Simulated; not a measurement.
# Pb_Ac in AcCl3 (P6_3/m): charge-transition levels and formation energies

Wanted: the transition levels of a substitutional impurity in AcCl3 (P6_3/m), from a cell of 48 host atoms with 1 Ac taken out and 1 Pb put in.

Main program and level: unnamed code; place-levels on r2SCAN runs: charge-transition levels and formation energies with image-charge correction and potential alignment at the atomic sites.

## 1. The starting structure

The cell holds 48 atoms: 11 Ac, 36 Cl and 1 Pb. Its edges and angles: a = 13.349 Å, b = 13.349 Å, c = 9.138 Å, α = 90.0°, β = 90.0°, γ = 120.0°. It derives from AcCl3 (space group P6_3/m). Nearest the centre at fractional (0.333, 0.333, 0.625): Pb29 at 0.00 Å, Cl34 at 3.04 Å, Cl47 at 3.04 Å, Cl37 at 3.04 Å, Cl40 at 3.05 Å, Cl16 at 3.05 Å, Cl44 at 3.05 Å, Cl20 at 3.05 Å.

Coordinates:

```xyz
48
Lattice="11.5605 6.6745 0.0000 -11.5605 6.6745 0.0000 0.0000 0.0000 9.1380" Properties=species:S:1:pos:R:3 pbc="T T T"
Ac   -3.8535    2.2248    3.4267
Ac    3.8535    2.2248    3.4267
Ac    0.0000    8.8993    3.4267
Ac   -7.7070    4.4497    1.1422
Ac    0.0000    4.4497    1.1422
Ac    7.7070    4.4497    1.1422
Cl   -5.6900    4.6468    3.4267
Cl    2.0171    4.6468    3.4267
Cl   -1.8365   11.3213    3.4267
Cl   -3.0158    4.0702    1.1422
Cl    4.6913    4.0702    1.1422
Cl    0.8378   10.7447    1.1422
Cl    1.8365    2.0276    1.1422
Cl   -2.0171    8.7021    1.1422
Cl    5.6900    8.7021    1.1422
Cl   -0.8378    2.6042    3.4267
Cl   -4.6913    9.2787    3.4267
Cl    3.0158    9.2787    3.4267
Cl   -8.8863    6.0979    3.4267
Cl   -1.1793    6.0979    3.4267
Cl    6.5277    6.0979    3.4267
Cl   -6.5277    7.2511    1.1422
Cl    1.1793    7.2511    1.1422
Cl    8.8863    7.2511    1.1422
Ac   -3.8535    2.2248    7.9957
Ac    3.8535    2.2248    7.9957
Ac    0.0000    8.8993    7.9957
Ac   -7.7070    4.4497    5.7112
Pb    0.0000    4.4497    5.7112
Ac    7.7070    4.4497    5.7112
Cl   -5.6900    4.6468    7.9957
Cl    2.0171    4.6468    7.9957
Cl   -1.8365   11.3213    7.9957
Cl   -3.0158    4.0702    5.7112
Cl    4.6913    4.0702    5.7112
Cl    0.8378   10.7447    5.7112
Cl    1.8365    2.0276    5.7112
Cl   -2.0171    8.7021    5.7112
Cl    5.6900    8.7021    5.7112
Cl   -0.8378    2.6042    7.9957
Cl   -4.6913    9.2787    7.9957
Cl    3.0158    9.2787    7.9957
Cl   -8.8863    6.0979    7.9957
Cl   -1.1793    6.0979    7.9957
Cl    6.5277    6.0979    7.9957
Cl   -6.5277    7.2511    5.7112
Cl    1.1793    7.2511    5.7112
Cl    8.8863    7.2511    5.7112
```

Screening for the image-charge correction: ε∞ = (3.43, 3.43, 3.72), ε0 = (7.27, 7.27, 9.66), from a response run on this crystal (DFPT, PBEsol) at that run's own cell.

The cell's shortest repeat is 9.1 Å.

## 2. The runs of each charge state

Levels follow from differences of total energies between charge states, each relaxed by itself.

Each atom starts 0.05 Å or so off its site in a random direction: a symmetric start keeps its symmetry, and would miss off-centre moves and Jahn–Teller distortions. Forces are taken at one point at (¼, ¼, ¼). The cell holds 1 electron more than the neutral one, with a uniform background that keeps it neutral on the whole.

The sampling was tested on the host first: at the k-points planned (1x1x1 shifted 0.25 0.25 0.25) its energy lies 0.000 eV an atom from the dense-mesh value, under the bound of 0.02 eV set for this test; that bounds the host's error, not the defect's.

One of the inputs; charge, spin and start change from state to state.

The input, qm1.relax/input.yaml:

```yaml
crystal:
  lattice:
    - [11.56053824, 6.67447992, 0.0]
    - [-11.56053829, 6.67447984, 0.0]
    - [0.0, 0.0, 4.56897723]
  atoms:
    - { symbol: Ac, position: [0.0, 0.33333333, 0.75] }
    - { symbol: Ac, position: [0.33333333, 0.0, 0.75] }
    - { symbol: Ac, position: [0.66666667, 0.66666667, 0.75] }
    - { symbol: Ac, position: [0.0, 0.66666667, 0.25] }
    - { symbol: Ac, position: [0.33333333, 0.33333333, 0.25] }
    - { symbol: Ac, position: [0.66666667, 0.0, 0.25] }
    - { symbol: Cl, position: [0.10201087, 0.59420012, 0.75] }
    - { symbol: Cl, position: [0.43534421, 0.26086679, 0.75] }
    - { symbol: Cl, position: [0.76867754, 0.92753346, 0.75] }
    - { symbol: Cl, position: [0.17447742, 0.43534421, 0.25] }
    - { symbol: Cl, position: [0.50781075, 0.10201087, 0.25] }
    - { symbol: Cl, position: [0.84114408, 0.76867754, 0.25] }
    - { symbol: Cl, position: [0.23132246, 0.07246654, 0.25] }
    - { symbol: Cl, position: [0.56465579, 0.73913321, 0.25] }
    - { symbol: Cl, position: [0.89798913, 0.40579988, 0.25] }
    - { symbol: Cl, position: [0.15885592, 0.23132246, 0.75] }
    - { symbol: Cl, position: [0.49218925, 0.89798913, 0.75] }
    - { symbol: Cl, position: [0.82552258, 0.56465579, 0.75] }
    - { symbol: Cl, position: [0.07246654, 0.84114408, 0.75] }
    - { symbol: Cl, position: [0.40579988, 0.50781075, 0.75] }
    - { symbol: Cl, position: [0.73913321, 0.17447742, 0.75] }
    - { symbol: Cl, position: [0.26086679, 0.82552258, 0.25] }
    - { symbol: Cl, position: [0.59420012, 0.49218925, 0.25] }
    - { symbol: Cl, position: [0.92753346, 0.15885592, 0.25] }
  supercell: [1, 1, 2]
  defects: [{ substitution: { at: 28, symbol: Pb } }]
total_charge: -1
basis:
  ecutwfc: 500
  xc_grid: 2
hamiltonian:
  xc: r2scan
kpoints:
  mp_grid: { grid: [1, 1, 1], shift: [0.25, 0.25, 0.25] }
scf:
  occupations: { method: fixed }
  max_iter: 60
output:
  forces: true
  charged_corrections: { epsilon: [3.43, 3.43, 3.72], static_epsilon: [7.27, 7.27, 9.66] }
relax:
  f_tol: 0.02
  max_steps: 80
  random_displacement: { amplitude: 0.05, seed: 9763 }
checkpoint:
  write: "../qm1.relax.run"
  compress: false
  write_wavefunctions: true
  write_every: 100000
```

Started as:

```
$ dft run input.yaml --threads 4 --pin off --max-ram 7536MiB --backend cpu --events-out ev --progress --plain --runs-dir out
```

The run of this state that the levels use, under r2SCAN:

The input, qm1.point/input.yaml:

```yaml
crystal:
  checkpoint: "../qm1.relax.run"
  host: checkpoint
total_charge: -1
basis:
  ecutwfc: 500
  xc_grid: 2
hamiltonian:
  xc: r2scan
kpoints:
  mp_grid: { grid: [1, 1, 1], shift: [0.25, 0.25, 0.25] }
scf:
  occupations: { method: fixed }
  max_iter: 60
output:
  forces: true
  eigenvalues: true
  charged_corrections:
    epsilon: [3.43, 3.43, 3.72]
    static_epsilon: [7.27, 7.27, 9.66]
    defect_position: [0.333333, 0.333333, 0.625]
  eigenstates: { localisation: true }
  populations: true
  band_densities: [{ bands: [v1, v1] }, { bands: [c1, c1] }]
  write_density: true
  write_potential: true
  volumetric_format: npy
  elf: true
checkpoint:
  read: "../qm1.relax.run"
  write: "../qm1.point.run"
  compress: false
  write_wavefunctions: false
  write_every: 100000
```

Relaxations under r2SCAN at one point at (¼, ¼, ¼); times on 4 threads of Arm Neoverse V1, shared host:

| charge | moment (μB) | occupations | outcome | steps | largest displacement against the far atoms (Å) | time |
| --- | --- | --- | --- | --- | --- | --- |
| −1 | 0 | fixed | converged | 5 | 0.06 | 4.3 min |
| 0 | 1 | fixed | converged | 4 | 0.04 | 11 min |

Single points under r2SCAN at one point at (¼, ¼, ¼); times on 4 threads of Arm Neoverse V1, shared host:

| charge | moment (μB) | occupations | outcome | time |
| --- | --- | --- | --- | --- |
| −1 | 0 | fixed | converged | 56 s |
| 0 | 1 | fixed | converged | 1.7 min |

Distances (Å) from Pb29 to the nearest atoms after relaxation with r2SCAN:

| charge | moment (μB) | 1. | 2. | 3. | 4. | 5. | 6. |
| --- | --- | --- | --- | --- | --- | --- | --- |
| −1 | 0 | Cl 3.06 | Cl 3.06 | Cl 3.07 | Cl 3.08 | Cl 3.08 | Cl 3.08 |
| 0 | 1 | Cl 3.00 | Cl 3.01 | Cl 3.02 | Cl 3.02 | Cl 3.03 | Cl 3.03 |

## 3. Placing the levels, r2SCAN

A charged cell interacts with its images and the background, and its potential has another zero than the host's. place-levels removes the first by a point-charge model, screened by the static dielectric constant since the ions have relaxed around the charge, and the second by comparing potentials at atoms far from the defect.

The host is a run of the defect-free crystal in the same cutoffs, grids and k-points, so that basis and sampling errors cancel in part in the differences. Its band edges come from a run of the primitive cell that searches the zone for them. Chemical potentials are energies per atom of Ac (Fm-3m) and Pb (fcc), run with the same functional and cutoff.

The input, levels.point.yaml:

```yaml
host:
  run: host.point.run
  levels_from: { run: edges.point.run }
states: [qm1.point.run, q0_M1.point.run]
geometry_from:
  qm1.point.run: qm1.relax.run
  q0_M1.point.run: q0_M1.relax.run
  host.point.run: host.relax.run
chemical_potentials:
  Ac:
    energy: -16042.712569
    dataset: <sha256 of the dataset>
  Pb:
    energy: -11920.854236
    dataset: <sha256 of the dataset>
epsilon: [3.43, 3.43, 3.72]
static_epsilon: [7.27, 7.27, 9.66]
vertical:
  - { from: qm1.point.run, to: qm1.point_neutral.run }
```

Started as:

```
$ dft place-levels levels.point.yaml -- --threads 4 --pin off --max-ram 7536MiB
```

Numbers of over 12 decimals in the logs are rounded to 6 here.

The log of the run:

```text
[... repeated set-up lines and file paths are left out, and long positions are rounded to six places ...]
(0/-1) 0.278 eV above the valence edge, 5.339 eV under the conduction edge
formation energy of charge 0: +8.395 eV with the Fermi level at the valence edge
formation energy of charge -1: +8.674 eV with the Fermi level at the valence edge
vertical -1 to 0: no energy, since no alignment is typed
  the change from vertical[0].from (qm1.point.run) to vertical[0].to (qm1.point_neutral.run): by its potential at epsilon [3.43, 3.43, 3.72] it stands at 0.320 0.349 0.617, with an rms radius of about 5.0 Å (3.0 2.9 2.8 Å across the planes of the cell's [...]
  edges by r2scan of host.levels_from (edges.point.run), its mesh sampled to repeats of 27.41 Å (the valence edge +0.079 eV and the conduction edge -0.310 eV from those of the host's own run), gap 5.617 eV; the host is sampled to repeats of 16.18 Å
  the defect's cells are sampled to repeats of 16.18 Å, like sampling
  charge 0: +0.000 eV for its dipole among its images, +0.000 omitted
  charge -1: -227523.3030 eV with its correction of +0.376 eV, at epsilon [7.27, 7.27, 9.66], aligned at sites: -0.1615 eV, mean over 38 atomic sites at or beyond 4.57 Å from the defect at [0.3333, 0.3333, 0.6250], with +0.000000 for the charge's moments and [...]
  of states[1] (q0_M1.point.run): its displacements don't fall off away from the defect: farther atoms stand 0.028 Å off the host's places. [...]
  of states[0] (qm1.point.run): it parts from the run at its places by a charge that spreads by about 2.8 Å along one vector (1.6 Å or more is wide), by its potential at epsilon [3.43, 3.43, 3.72], taken for that of held ions (one typed too small widens it), [...]
  of vertical[0].from (qm1.point.run): it parts from the run at its places by a charge that spreads by about 2.8 Å along one vector (1.6 Å or more is wide), by its potential at epsilon [3.43, 3.43, 3.72], taken for that of held ions (one typed too small [...]
  of vertical[0].to (qm1.point_neutral.run): stability_check_not_made
```

The job ended after 0.23 s (4 threads of Arm Neoverse V1, shared host).

Levels between the charges placed, in eV above the valence top:

|  | gap (eV) | (0/−1) |
| --- | --- | --- |
| r2SCAN | 5.62 | 0.28 |

Corrections by state:

| charge | moment (μB) | image terms and alignment (eV) | band filling (eV) | ε used | over the lowest of its charge, as the program ranks them, band filling apart (eV) |
| --- | --- | --- | --- | --- | --- |
| 0 | 1.0 | 0.000 | - | - | 0.000 |
| −1 | 0.0 | 0.376 | - | principal values (7.27, 7.27, 9.66) | 0.000 |

The charged structures listed were also run neutral, and place-levels reads from each pair, by the potential or the spins, how wide the charge is by which they differ; that can be the carrier of either run.

| charge | rms radius (Å) | spread where it is widest against the cell (Å) | wide from (Å) | reading |
| --- | --- | --- | --- | --- |
| −1 | 5.0 | 2.83 | 1.58 | wide |

The neutral runs of these pairs need not share the spin of the lowest neutral state, and very wide values only mean spread over the cell.

From the program's caveats on the states, each cut to its opening words:

- charge 0 (1 μB): its displacements don't fall off away from the defect: farther atoms stand 0.028 Å off the host's places
- charge 0 (1 μB): flagged: stability check not made
- charge −1: it parts from the run at its places by a charge that spreads by about 2.8 Å along one vector (1.6 Å or more is wide), by its potential at epsilon [3.43, 3.43, [...]

The host's formation energy from the elements is -2.891 eV per atom; it sets how far the chemical potentials can move.

Limit set by the element alone; other compounds of these elements are not counted. Chemical potentials from the elements' reference states: Ac 0.00 eV, Cl -3.85 eV, Pb 0.00 eV. Formation energies (Ac-rich), with the Fermi level at the valence top and at the conduction bottom (gap 5.62 eV):

| charge | at valence top (eV) | at conduction bottom (eV) | correction included (eV) |
| --- | --- | --- | --- |
| 0 | 8.40 | 8.40 | 0.00 |
| −1 | 8.67 | 3.06 | 0.38 |

```json
{"Fermi level (eV)": "0.00", "lowest formation energy (eV)": "8.40"}
{"Fermi level (eV)": "0.51", "lowest formation energy (eV)": "8.16"}
{"Fermi level (eV)": "1.02", "lowest formation energy (eV)": "7.65"}
{"Fermi level (eV)": "1.53", "lowest formation energy (eV)": "7.14"}
{"Fermi level (eV)": "2.04", "lowest formation energy (eV)": "6.63"}
{"Fermi level (eV)": "2.55", "lowest formation energy (eV)": "6.12"}
{"Fermi level (eV)": "3.07", "lowest formation energy (eV)": "5.61"}
{"Fermi level (eV)": "3.58", "lowest formation energy (eV)": "5.10"}
{"Fermi level (eV)": "4.09", "lowest formation energy (eV)": "4.59"}
{"Fermi level (eV)": "4.60", "lowest formation energy (eV)": "4.08"}
{"Fermi level (eV)": "5.11", "lowest formation energy (eV)": "3.57"}
{"Fermi level (eV)": "5.62", "lowest formation energy (eV)": "3.06"}
```

Limit set by the element alone; other compounds of these elements are not counted. Chemical potentials from the elements' reference states: Cl 0.00 eV, Ac -11.56 eV, Pb 0.00 eV. Formation energy by charge state (Cl-rich; gap 5.62 eV):

| charge | at valence top (eV) | at conduction bottom (eV) | correction included (eV) |
| --- | --- | --- | --- |
| 0 | -3.17 | -3.17 | 0.00 |
| −1 | -2.89 | -8.51 | 0.38 |

(Fermi level (eV), lowest formation energy (eV)): (0.00, -3.17), (0.51, -3.40), (1.02, -3.91), (1.53, -4.42), (2.04, -4.93), (2.55, -5.44), (3.07, -5.95), (3.58, -6.46), (4.09, -6.98), (4.60, -7.49), (5.11, -8.00), (5.62, -8.51)

## 4. What a wrong or other choice does

In this try the input is made faulty on purpose, to show what that does.

A choice is tested by changing it alone.

levels.try0.yaml is levels.point.yaml with these lines changed:

```diff
-epsilon: [3.43, 3.43, 3.72]
-static_epsilon: [7.27, 7.27, 9.66]
+epsilon: 1.0001
+static_epsilon: 1.0001
```

Started as:

```
$ dft place-levels levels.try0.yaml -- --threads 4 --pin off --max-ram 7536MiB
```

The log of the run:

```text
(0/-1) 1.381 eV above the valence edge, 4.236 eV under the conduction edge
formation energy of charge 0: +8.395 eV with the Fermi level at the valence edge
formation energy of charge -1: +9.777 eV with the Fermi level at the valence edge
vertical -1 to 0: no energy, since no alignment is typed
[...]
[... the lines on each state left out ...]
```

The job ended after 0.23 s (4 threads of Arm Neoverse V1, shared host).

The change: no screening of the image charge.

Levels in eV above the valence top; the changed ones are not the defect's:

|  | gap (eV) | (0/−1) |
| --- | --- | --- |
| changed | 5.62 | 1.38 |
| as set up | 5.62 | 0.28 |

The largest shift is 1.10 eV.

## 5. What came out

```json
{"gap of the host": "5.62 eV (r2SCAN)", "level (0/minus 1)": "0.28 eV above the valence top", "lowest of the charges placed, just above the valence top (0.02 eV)": "0", "lowest of the charges placed, just below the conduction bottom (0.02 eV)": "−1", "lowest formation energy at mid-gap of the charges run, Ac-rich": "5.87 eV", "lowest formation energy at mid-gap of the charges run, Cl-rich": "-5.70 eV"}
```

What this shows: Of the charges placed (−1 and 0), the lowest changes at 0.28 eV (0/−1) above the valence top, in a gap of 5.62 eV. (0/−1) lies nearer to a band edge than the share of the finite-size correction in it (0.38 eV), and that correction holds for a localised charge alone. Charges above 0 and below −1 were not placed, so these runs say nothing of levels that involve them. States placed: 0 at 1 μB; −1 at 0 μB. Other spin states or structures, where not listed, weren't placed. Pb is taken at its element; compounds, which aren't counted here, bound the chemical potentials and would shift these formation energies. The lowest formation energy (Cl-rich) is negative across the gap, so the defect would form by itself: these chemical potentials lie beyond what competing compounds allow, or the host is unstable against it. Limits: one k-point off the zone centre stands for the whole zone; r2SCAN makes the gap too small and tends to spread out bound carriers; where a gas molecule sets a chemical potential or the host's formation energy, its binding is uncorrected; spin–orbit coupling, which can matter with heavy atoms, is left out.

[Logs are printed without paths, hosts, clocks, repeated set-up lines and the standing remarks that a program may print on its own settings, such as how far it seeks lower states.]

[Hosts, paths, dates, database ids (printed as entryN), source tags and the programs' standing remarks are cut or masked in the printed files.]

[Where a table of states has a column of steps, it counts the stored structures, which are thinned; the runs took as many ionic steps or more.]

[A defect's name tells the site on which it was built; relaxed atoms can leave that site.]

[For some hosts the program warned that the k-mesh of the response run may be too coarse for force constants and the static dielectric constant; such warnings are not shown here.]
